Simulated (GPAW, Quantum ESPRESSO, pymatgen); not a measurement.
# How much do settings and programs move the PBE cell of MgB2?

The experiment: a structure determination of MgB2 (J. Appl. Chem. USSR, engl. trans. 44 970 1971; from the Crystallography Open Database) gives coordinates of symmetry P6/mmm and, in the standard setting, a = 3.0850 Å, c = 3.5230 Å; the temperature isn't stated. No second independent entry passed a screen for date, conditions and known doubts. An edge of 3.085 Å at 300 K is reported in arxiv:1208.1684. The runs start from another database entry of the same phase, not among these (a = 3.0823 Å, c = 3.5146 Å). The calculations give a static lattice, without the thermal and zero-point expansion that the measured cell holds, so a cell somewhat smaller than measured can be the better one. The base settings aren't converged: a denser mesh moves the PBE edges by up to 0.17 %. Before PBE is judged against this, how far do numerical settings and the program move its result?

Program: Quantum ESPRESSO 7.5. Level of theory: plane-wave DFT, scalar-relativistic, without spin-orbit coupling; levels PBE, program as each step says. Results are calculated unless marked as measured.

## Step 1: The starting structure

The structure is hexagonal, space group P6/mmm (No. 191). The conventional cell has a = 3.082 Å, b = 3.082 Å, c = 3.515 Å, α = 90.00°, β = 90.00°, γ = 120.00°. Mg has 12 B at 2.50 Å nearest. Nearest to B lie 3 B at 1.78 Å and 6 Mg at 2.50 Å. Farther neighbours are not listed.

## Step 2: PBE, the base run (Quantum ESPRESSO, GBRV 1.5 ultrasoft)

The work starts with PBE at the base settings of this series. The cutoff is 544 eV.

Input file pw.in:

```
&control
  calculation = 'vc-relax'
  pseudo_dir = './'
  outdir = './tmp'
  disk_io = 'none'
  tstress = .true.
  tprnfor = .true.
  forc_conv_thr = 3.89e-04
  etot_conv_thr = 1.0e-4
  nstep = 60
/
&system
  ibrav = 0
  nat = 3
  ntyp = 2
  ecutwfc = 40
  ecutrho = 240
  occupations = 'smearing'
  smearing = 'fd'
  degauss = 0.00367
/
&electrons
  conv_thr = 1.5e-08
  mixing_beta = 0.4
  electron_maxstep = 120
/
&ions
/
&cell
  press_conv_thr = 0.15
/
ATOMIC_SPECIES
  Mg 24.305 mg_pbe_v1.4.uspp.F.UPF
  B 10.810 b_pbe_v1.4.uspp.F.UPF
CELL_PARAMETERS angstrom
  3.08230000 0.00000000 0.00000000
  -1.54115000 2.66935010 0.00000000
  0.00000000 0.00000000 3.51461000
ATOMIC_POSITIONS crystal
  Mg 0.00000000 0.00000000 0.00000000
  B 0.33333333 0.66666667 0.50000000
  B 0.66666667 0.33333333 0.50000000
K_POINTS automatic
  12 12 9 0 0 0
```

Run with:

```
> OMP_NUM_THREADS=1 mpirun -n 4 pw.x -nk 4 -in pw.in > pw.x.log
```

Output:

```text
Program PWSCF v.7.5 starts

     This program is part of the open-source Quantum ESPRESSO suite
     for quantum simulation of materials; please cite
         "P. Giannozzi et al., J. Phys.:Condens. Matter 21 395502 (2009);
         "P. Giannozzi et al., J. Phys.:Condens. Matter 29 465901 (2017);
         "P. Giannozzi et al., J. Chem. Phys. 152 154105 (2020);
          URL
     in publications or presentations arising from this work. More details at

     Parallel version (MPI & OpenMP), running on       4 processor cores
     Number of MPI processes:                 4
     Threads/MPI process:                     1

     MPI processes distributed on     1 nodes
     6102 MiB available memory on the printing compute node when the environment starts

     Current dimensions of program PWSCF are:
     Max number of different atomic species (ntypx) = 10
     Max number of k-points (npk) =  40000
     Max angular momentum in pseudopotentials (lmaxx) =  4
     Message from routine setup:
     using ibrav=0 with symmetry is DISCOURAGED, use correct ibrav instead

     K-points division:     npool     =       4
     Subspace diagonalization in iterative solution of the eigenvalue problem:
     a serial algorithm will be used

     G-vector sticks info
     --------------------
     sticks:   dense  smooth     PW     G-vecs:    dense   smooth      PW
     Sum         559     379    121                12279     6657    1191

     Using Slab Decomposition

     bravais-lattice index     =            0
     lattice parameter (alat)  =       5.8247  a.u.
     unit-cell volume          =     195.1435 (a.u.)^3
     number of atoms/cell      =            3
     number of atomic types    =            2
     number of electrons       =        16.00
     number of Kohn-Sham states=           12
     kinetic-energy cutoff     =      40.0000  Ry
     charge density cutoff     =     240.0000  Ry
     scf convergence threshold =      1.5E-08
     mixing beta               =       0.4000
     number of iterations used =            8  plain     mixing
     energy convergence thresh.=      1.0E-04
     force convergence thresh. =      3.9E-04
     press convergence thresh. =      1.5E-01
     Exchange-correlation=  SLA  PW   PBX  PBC
                           (   1   4   3   4   0   0   0)
     nstep                     =           60

     celldm(1)=   5.824703  celldm(2)=   0.000000  celldm(3)=   0.000000
     celldm(4)=   0.000000  celldm(5)=   0.000000  celldm(6)=   0.000000

     crystal axes: (cart. coord. in units of alat)
               a(1) = (   1.000000   0.000000   0.000000 )
               a(2) = (  -0.500000   0.866025   0.000000 )
               a(3) = (   0.000000   0.000000   1.140256 )

     reciprocal axes: (cart. coord. in units 2 pi/alat)
               b(1) = (  1.000000  0.577350 -0.000000 )
               b(2) = (  0.000000  1.154701  0.000000 )
               b(3) = (  0.000000 -0.000000  0.876996 )

     PseudoPot. # 1 for Mg read from file:
     ./mg_pbe_v1.4.uspp.F.UPF
     Pseudo is Ultrasoft, Zval = 10.0
     Generated by new atomic code, or converted to UPF format
     Using radial grid of  821 points,  7 beta functions with:
                l(1) =   0
                l(2) =   0
                l(3) =   0
                l(4) =   1
                l(5) =   1
                l(6) =   2
                l(7) =   2
     Q(r) pseudized with  8 coefficients,  rinner =    1.200   1.200   1.200
                                                       1.200   1.200

     PseudoPot. # 2 for B  read from file:
     ./b_pbe_v1.4.uspp.F.UPF
     Pseudo is Ultrasoft + core correction, Zval =  3.0
     Generated by new atomic code, or converted to UPF format
     Using radial grid of  781 points,  4 beta functions with:
                l(1) =   0
                l(2) =   0
                l(3) =   1
[...]
Q(r) pseudized with  8 coefficients,  rinner =    1.100   1.100   1.100

     atomic species   valence    mass     pseudopotential
     Mg               10.00    24.30500     Mg( 1.00)
     B                 3.00    10.81000     B ( 1.00)

     24 Sym. Ops., with inversion, found

   Cartesian axes

     site n.     atom                  positions (alat units)
         1        Mg     tau(   1) = (   0.0000000   0.0000000   0.0000000  )
         2        B      tau(   2) = (  -0.0000000   0.5773503   0.5701278  )
         3        B      tau(   3) = (   0.5000000   0.2886751   0.5701278  )

     number of k points=    95  Fermi-Dirac smearing, width (Ry)=  0.0037
     [... k-point list left out ...]

     Dense  grid:    12279 G-vectors     FFT dimensions: (  30,  30,  36)

     Smooth grid:     6657 G-vectors     FFT dimensions: (  24,  24,  27)

     Estimated max dynamical RAM per process >      28.93 MB

     Estimated total dynamical RAM >     106.74 MB

     Initial potential from superposition of free atoms

     starting charge      15.6992, renormalised to      16.0000
     Starting wfcs are   13 randomized atomic wfcs

     total cpu time spent up to now is        0.8 secs

     per-process dynamical memory:    22.6 Mb

     Self-consistent Calculation

     iteration #  1     ecut=    40.00 Ry     beta= 0.40
     Davidson diagonalization with overlap
[...]
number of electrons       =        16.00
     number of Kohn-Sham states=           12
     kinetic-energy cutoff     =      40.0000  Ry
     charge density cutoff     =     240.0000  Ry
     scf convergence threshold =      1.5E-10
     mixing beta               =       0.4000
     number of iterations used =            8  plain     mixing
     press convergence thresh. =      1.5E-01
     Exchange-correlation=  SLA  PW   PBX  PBC
                           (   1   4   3   4   0   0   0)

     celldm(1)=   5.824703  celldm(2)=   0.000000  celldm(3)=   0.000000
     celldm(4)=   0.000000  celldm(5)=   0.000000  celldm(6)=   0.000000

     crystal axes: (cart. coord. in units of alat)
               a(1) = (   0.998027  -0.000000  -0.000000 )
               a(2) = (  -0.499014   0.864317  -0.000000 )
               a(3) = (   0.000000   0.000000   1.140718 )

     reciprocal axes: (cart. coord. in units 2 pi/alat)
               b(1) = (  1.001977  0.578492 -0.000000 )
               b(2) = (  0.000000  1.156983 -0.000000 )
               b(3) = (  0.000000  0.000000  0.876641 )

     PseudoPot. # 1 for Mg read from file:
     ./mg_pbe_v1.4.uspp.F.UPF
     Pseudo is Ultrasoft, Zval = 10.0
     Generated by new atomic code, or converted to UPF format
     Using radial grid of  821 points,  7 beta functions with:
[...]
l(7) =   2
     Q(r) pseudized with  8 coefficients,  rinner =    1.200   1.200   1.200
                                                       1.200   1.200

     PseudoPot. # 2 for B  read from file:
     ./b_pbe_v1.4.uspp.F.UPF
     Pseudo is Ultrasoft + core correction, Zval =  3.0
     Generated by new atomic code, or converted to UPF format
     Using radial grid of  781 points,  4 beta functions with:
                l(1) =   0
                l(2) =   0
                l(3) =   1
                l(4) =   1
     Q(r) pseudized with  8 coefficients,  rinner =    1.100   1.100   1.100

     atomic species   valence    mass     pseudopotential
     Mg               10.00    24.30500     Mg( 1.00)
     B                 3.00    10.81000     B ( 1.00)

     24 Sym. Ops., with inversion, found

   Cartesian axes

     site n.     atom                  positions (alat units)
         1        Mg     tau(   1) = (   0.0000000   0.0000000  -0.0000000  )
         2        B      tau(   2) = (  -0.0000000   0.5762112   0.5703590  )
         3        B      tau(   3) = (   0.4990135   0.2881056   0.5703590  )

     number of k points=    95  Fermi-Dirac smearing, width (Ry)=  0.0037
     [... k-point list left out ...]

     Dense  grid:    12255 G-vectors     FFT dimensions: (  30,  30,  36)

     Smooth grid:     6645 G-vectors     FFT dimensions: (  24,  24,  27)

     Estimated max dynamical RAM per process >      29.07 MB

     Estimated total dynamical RAM >     107.32 MB

     Initial potential from superposition of free atoms

     starting charge      15.6992, renormalised to      16.0000
     Starting wfcs are   13 randomized atomic wfcs

[...]
per-process dynamical memory:    34.5 Mb

     Self-consistent Calculation

[...]
total energy              =    -138.13936545 Ry
[...]
iteration #  7     ecut=    40.00 Ry     beta= 0.40
     Davidson diagonalization with overlap
     ethr =  1.07E-07,  avg # of iterations =  2.0

     total cpu time spent up to now is       14.8 secs

     total energy              =    -138.13936929 Ry
     estimated scf accuracy    <       0.00000465 Ry

     iteration #  8     ecut=    40.00 Ry     beta= 0.40
     Davidson diagonalization with overlap
     ethr =  2.90E-08,  avg # of iterations =  2.0

     total cpu time spent up to now is       15.2 secs

     total energy              =    -138.13937056 Ry
     estimated scf accuracy    <       0.00000040 Ry

     iteration #  9     ecut=    40.00 Ry     beta= 0.40
     Davidson diagonalization with overlap
     ethr =  2.51E-09,  avg # of iterations =  1.0

     total cpu time spent up to now is       15.5 secs

     total energy              =    -138.13937044 Ry
     estimated scf accuracy    <       0.00000022 Ry

     iteration # 10     ecut=    40.00 Ry     beta= 0.40
     Davidson diagonalization with overlap
     ethr =  1.35E-09,  avg # of iterations =  2.0

     total cpu time spent up to now is       15.8 secs

     total energy              =    -138.13937049 Ry
     estimated scf accuracy    <       0.00000001 Ry

     iteration # 11     ecut=    40.00 Ry     beta= 0.40
     Davidson diagonalization with overlap
     ethr =  7.04E-11,  avg # of iterations =  2.0

     total cpu time spent up to now is       16.2 secs

     End of self-consistent calculation
     [... eigenvalues left out ...]
     the Fermi energy is     9.0636 ev

!    total energy              =    -138.13937050 Ry
     estimated scf accuracy    <          3.6E-12 Ry
     smearing contrib. (-TS)   =      -0.00031487 Ry
     internal energy E=F+TS    =    -138.13905563 Ry

     The total energy is F=E-TS. E is the sum of the following terms:
     one-electron contribution =     -88.46737102 Ry
     hartree contribution      =      47.32744544 Ry
     xc contribution           =     -22.95425029 Ry
     ewald contribution        =     -74.04487976 Ry

     convergence has been achieved in  11 iterations

     Forces acting on atoms (cartesian axes, Ry/au):

     atom    1 type  1   force =     0.00000000    0.00000000   -0.00000000
     atom    2 type  2   force =     0.00000000    0.00000000   -0.00000000
     atom    3 type  2   force =    -0.00000000   -0.00000000    0.00000000

     Total force =     0.000000     Total SCF correction =     0.000000

     Computing stress (Cartesian axis) and pressure

          total   stress  (Ry/bohr**3)                   (kbar)     P=        0.03
   0.00000007  -0.00000000   0.00000000            0.01       -0.00        0.00
  -0.00000000   0.00000007   0.00000000           -0.00        0.01        0.00
  -0.00000000   0.00000000   0.00000055           -0.00        0.00        0.08

     Message from routine punch:
     Nothing written, as per user request (disk_io='none')

     [... timings left out ...]
=------------------------------------------------------------------------------=
   JOB DONE.
=------------------------------------------------------------------------------=
```

Elapsed: 17 s, on 4 MPI ranks of Arm Neoverse V1, shared host; peak memory 0.27 GiB.

Relaxation path:

| step | energy less that of the first step (eV) | largest force (eV/Å) | volume (Å³) |
| --- | --- | --- | --- |
| 1 | 0.0000 | 0.0000 | 28.92 |
| 2 | -0.0003 | 0.0000 | 28.83 |
| 3 | -0.0003 | 0.0000 | 28.82 |
| 4 | -0.0003 | 0.0000 | 28.81 |
| 5 | -0.0003 | 0.0000 | 28.81 |
| 6 | -0.0003 | 0.0000 | 28.81 |

| conventional cell, symmetrised | before | after | change |
| --- | --- | --- | --- |
| a (Å) | 3.082 | 3.076 | -0.2 % |
| b (Å) | 3.082 | 3.076 | -0.2 % |
| c (Å) | 3.515 | 3.516 | +0.0 % |
| volume (Å³/atom) | 9.64 | 9.60 | -0.4 % |

Final coordinates:

```xyz
3
Lattice="3.0762 0.0000 0.0000 -1.5381 2.6641 0.0000 0.0000 0.0000 3.5160" Properties=species:S:1:pos:R:3 pbc="T T T"
Mg    0.0000    0.0000    0.0000
B     0.0000    1.7761    1.7580
B     1.5381    0.8880    1.7580
```

Quantum ESPRESSO ends a cell relaxation with one calculation on a basis chosen anew, whose energy isn't comparable with those of the walk. The program keeps the symmetry of the start, so no distortion to lower symmetry was tested.

Conventional cell: a = 3.0762 Å (-0.28 %), c = 3.5160 Å (-0.20 %); volume 9.605 Å³ an atom.

PBE: volume error -0.8 %.

## Step 3: PBE, cutoff 735 eV

This run takes the base input with another plane-wave cutoff, for wavefunctions and density alike. Stress converges more slowly with the basis than energy does, so cells feel a low cutoff first.

pw.in: that of step 2 with these lines changed.

```diff
@@ -15,4 +15,4 @@
   ntyp = 2
-  ecutwfc = 40
-  ecutrho = 240
+  ecutwfc = 54
+  ecutrho = 324
   occupations = 'smearing'
```

Output:

```text
[banner, memory and clock lines left out]
Program PWSCF v.7.5 starts

          URL

     Message from routine setup:
     using ibrav=0 with symmetry is DISCOURAGED, use correct ibrav instead

     G-vector sticks info

     bravais-lattice index     =            0
     lattice parameter (alat)  =       5.8247  a.u.
     unit-cell volume          =     195.1435 (a.u.)^3
     number of atoms/cell      =            3
[...]
Computing stress (Cartesian axis) and pressure

          total   stress  (Ry/bohr**3)                   (kbar)     P=        0.04
[...]
-0.00000000   0.00000012   0.00000000           -0.00        0.02        0.00
   0.00000000   0.00000000   0.00000056            0.00        0.00        0.08

     Message from routine punch:
     Nothing written, as per user request (disk_io='none')

     [... timings left out ...]
Note: The following floating-point exceptions are signalling: IEEE_UNDERFLOW_FLAG
[key lines of the parts left out:]
!    total energy              =    -138.13992386 Ry
the Fermi energy is     9.0711 ev
convergence has been achieved in  11 iterations
```

Elapsed: 26 s, on 4 MPI ranks; peak memory 0.32 GiB.

Conventional cell: a = 3.0755 Å (-0.31 %), c = 3.5151 Å (-0.23 %); volume 9.598 Å³ an atom.

PBE, cutoff 735 eV: volume error -0.8 %, against -0.8 % for PBE; the edges move by 0.03 % at most.

## Step 4: PBE, k-mesh 9×9×7

This run takes the base input with another k-mesh, to see whether the cell has converged in Brillouin-zone sampling.

pw.in: that of step 3 with these lines changed.

```diff
@@ -15,4 +15,4 @@
   ntyp = 2
-  ecutwfc = 54
-  ecutrho = 324
+  ecutwfc = 40
+  ecutrho = 240
   occupations = 'smearing'
@@ -43,2 +43,2 @@
 K_POINTS automatic
-  12 12 9 0 0 0
+  9 9 7 0 0 0
```

Output:

```text
[banner, memory and clock lines left out]
Program PWSCF v.7.5 starts

          URL

     Message from routine setup:
     using ibrav=0 with symmetry is DISCOURAGED, use correct ibrav instead

     G-vector sticks info

     bravais-lattice index     =            0
     lattice parameter (alat)  =       5.8247  a.u.
     unit-cell volume          =     195.1435 (a.u.)^3
     number of atoms/cell      =            3
[...]
Total force =     0.000000     Total SCF correction =     0.000000

     Computing stress (Cartesian axis) and pressure

          total   stress  (Ry/bohr**3)                   (kbar)     P=       -0.05
[...]
0.00000000  -0.00000037   0.00000000            0.00       -0.05        0.00
   0.00000000   0.00000000  -0.00000029            0.00        0.00       -0.04

     Message from routine punch:
     Nothing written, as per user request (disk_io='none')

     [... timings left out ...]
[key lines of the parts left out:]
!    total energy              =    -138.13937173 Ry
the Fermi energy is     9.1158 ev
convergence has been achieved in  12 iterations
```

The job ended after 11 s (4 MPI ranks; peak memory 0.26 GiB; 43 s of CPU time).

Conventional cell: a = 3.0724 Å (-0.41 %), c = 3.5324 Å (+0.27 %); volume 9.626 Å³ an atom.

PBE, k-mesh 9×9×7: volume error -0.5 %, against -0.8 % for PBE; the edges move by 0.47 % at most.

## Step 5: PBE, cutoff 408 eV

This run takes the base input with another plane-wave cutoff, for wavefunctions and density alike. Stress converges more slowly with the basis than energy does, so cells feel a low cutoff first.

pw.in: that of step 4 with these lines changed.

```diff
@@ -15,4 +15,4 @@
   ntyp = 2
-  ecutwfc = 40
-  ecutrho = 240
+  ecutwfc = 30
+  ecutrho = 180
   occupations = 'smearing'
@@ -43,2 +43,2 @@
 K_POINTS automatic
-  9 9 7 0 0 0
+  12 12 9 0 0 0
```

Output:

```text
[banner, memory and clock lines left out]
Program PWSCF v.7.5 starts

          URL

     Message from routine setup:
     using ibrav=0 with symmetry is DISCOURAGED, use correct ibrav instead

     G-vector sticks info

     bravais-lattice index     =            0
     lattice parameter (alat)  =       5.8247  a.u.
     unit-cell volume          =     195.1435 (a.u.)^3
     number of atoms/cell      =            3
[...]
Total force =     0.000000     Total SCF correction =     0.000000

     Computing stress (Cartesian axis) and pressure

          total   stress  (Ry/bohr**3)                   (kbar)     P=      -22.48
[...]
-0.00000000  -0.00014797  -0.00000000           -0.00      -21.77       -0.00
   0.00000000  -0.00000000  -0.00016250            0.00       -0.00      -23.90

     Message from routine punch:
     Nothing written, as per user request (disk_io='none')

     [... timings left out ...]
[key lines of the parts left out:]
!    total energy              =    -138.12640705 Ry
the Fermi energy is     9.4857 ev
convergence has been achieved in  11 iterations
```

It took 14 s on 4 MPI ranks; peak memory 0.23 GiB; 54 s of CPU time.

Conventional cell: a = 3.0439 Å (-1.33 %), c = 3.4552 Å (-1.93 %); volume 9.241 Å³ an atom.

The last calculation, on a fresh basis, leaves -2.25 GPa. So large a residue means that the walk and the final basis disagree, and the cell can't be trusted at this setting.

PBE, cutoff 408 eV: volume error -4.5 %, against -0.8 % for PBE; the edges move by 1.73 % at most.

It is left out of the comparison.

[end of part 1 of 2]

[Logs are printed without paths, hosts, clocks, repeated set-up lines and the standing remarks that a program may print on its own settings, such as how far it seeks lower states.]

[Hosts, paths, dates, database ids (printed as entryN), source tags and the programs' standing remarks are cut or masked in the printed files.]

[Quantum ESPRESSO's closing line is left out.]
